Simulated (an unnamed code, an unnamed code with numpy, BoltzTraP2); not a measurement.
## NiO2: Seebeck coefficient, 300 K against p-type doping, fitted and tested on a withheld row

System: NiO2, 1 Ni and 2 O in the cell, space group R-3m. Cell as run: a = 7.157, b = 7.157, c = 7.157 Å, angles 22.2, 22.2, 22.2°, 3 atoms. From the study “NiO2: band edges, effective masses and transport”.

Method: DFT LDA, scalar-relativistic, plane waves, PAW (unnamed code). Settings shared by all rows: cutoff 420 eV, Gaussian occupations. This run has no spin polarisation, although Ni can carry a moment. Semilocal functionals usually give gaps that are too small, and light masses that are too light along with them. The run has no spin, although the cell holds d or f elements that can carry moments.

Boltzmann transport in rigid bands with a constant relaxation time, without phonon drag. Mean of the diagonal.

The table, with one value held back:

| p-type doping (cm⁻³) | Seebeck coefficient, 300 K (μV/K) |
| --- | --- |
| 1.000e17 | 990.1 |
| 1.000e18 | 791.6 |
| 3.000e18 | 696.9 |
| 1.000e19 | 593.1 |
| 3.000e19 | 498.3 |
| 1.000e20 | 394.1 |
| 3.000e20 | ? |
| 1.000e21 | 189.6 |

**Question.** Choose a law, fit it, and give the withheld Seebeck coefficient, 300 K (p-type doping = 3.000e20 cm⁻³).

**Law.** For a non-degenerate semiconductor the Seebeck coefficient moves by (k/e) ln 10 = 198 μV/K for each decade of carriers, a straight line in log10 n. Only rows with |S| over 200 μV/K (a picked bound, near the onset of degeneracy) and past any maximum of |S| are used. In symbols, S = c0 + c1 log10 n, with Seebeck coefficient, 300 K in μV/K.

**Fit.** Least squares on 6 rows: the means are 18.659 for log10 n and 660.683 for the value; the sums about the means are Sxx = 5.80337 and Sxy = -1152.73. So c1 = Sxy/Sxx = -198.631 and c0 = 660.683 − c1 × 18.659 = 4366.95.

| p-type doping (cm⁻³) | log10 n | computed | fit | computed − fit |
| --- | --- | --- | --- | --- |
| 1.000e17 | 17 | 990.1 | 990.22 | -0.12 |
| 1.000e18 | 18 | 791.6 | 791.59 | 0.01 |
| 3.000e18 | 18.477 | 696.9 | 696.85 | 0.05 |
| 1.000e19 | 19 | 593.1 | 592.96 | 0.14 |
| 3.000e19 | 19.477 | 498.3 | 498.21 | 0.09 |
| 1.000e20 | 20 | 394.1 | 394.33 | -0.23 |

The slope is -199 μV/K a decade, 100 % of the non-degenerate 198.

**Prediction.** At p-type doping = 3.000e20 cm⁻³, log10 n = 20.477, so the law predicts 299.58 μV/K. The computed value is 298.1 μV/K, 1.48 below the prediction (0.5 % of it). The row lies beyond the fitted rows, so this is an extrapolation. The miss is 12 times the rms residual of the fit, 0.13.

Wall times in the study that this comes from, which may hold more runs than are used here (unnamed code, LDA, NiO2, 3 atoms, cutoff 420 eV), all on 2 threads of AMD EPYC 9R45 (Zen 5), shared host:

| run | k-mesh | dense mesh | runs | wall time |
| --- | --- | --- | --- | --- |
| SCF | 9×9×9 | – | 1 | 1.4 s |
| cell relaxation | 9×9×9 | – | 1 | 3.6 s |
| cell relaxation | 12×12×12 | – | 1 | 6.6 s |
| SCF, dense-mesh levels and bands, from a saved state | 12×12×12 | 18×18×18 | 1 | 4.7 s |
| SCF and states at listed k-points, from a saved state | 12×12×12 | – | 3 | 1.7 to 2.2 s each |

[Hosts, paths, dates, database ids (printed as entryN), source tags and the programs' standing remarks are cut or masked in the printed files.]
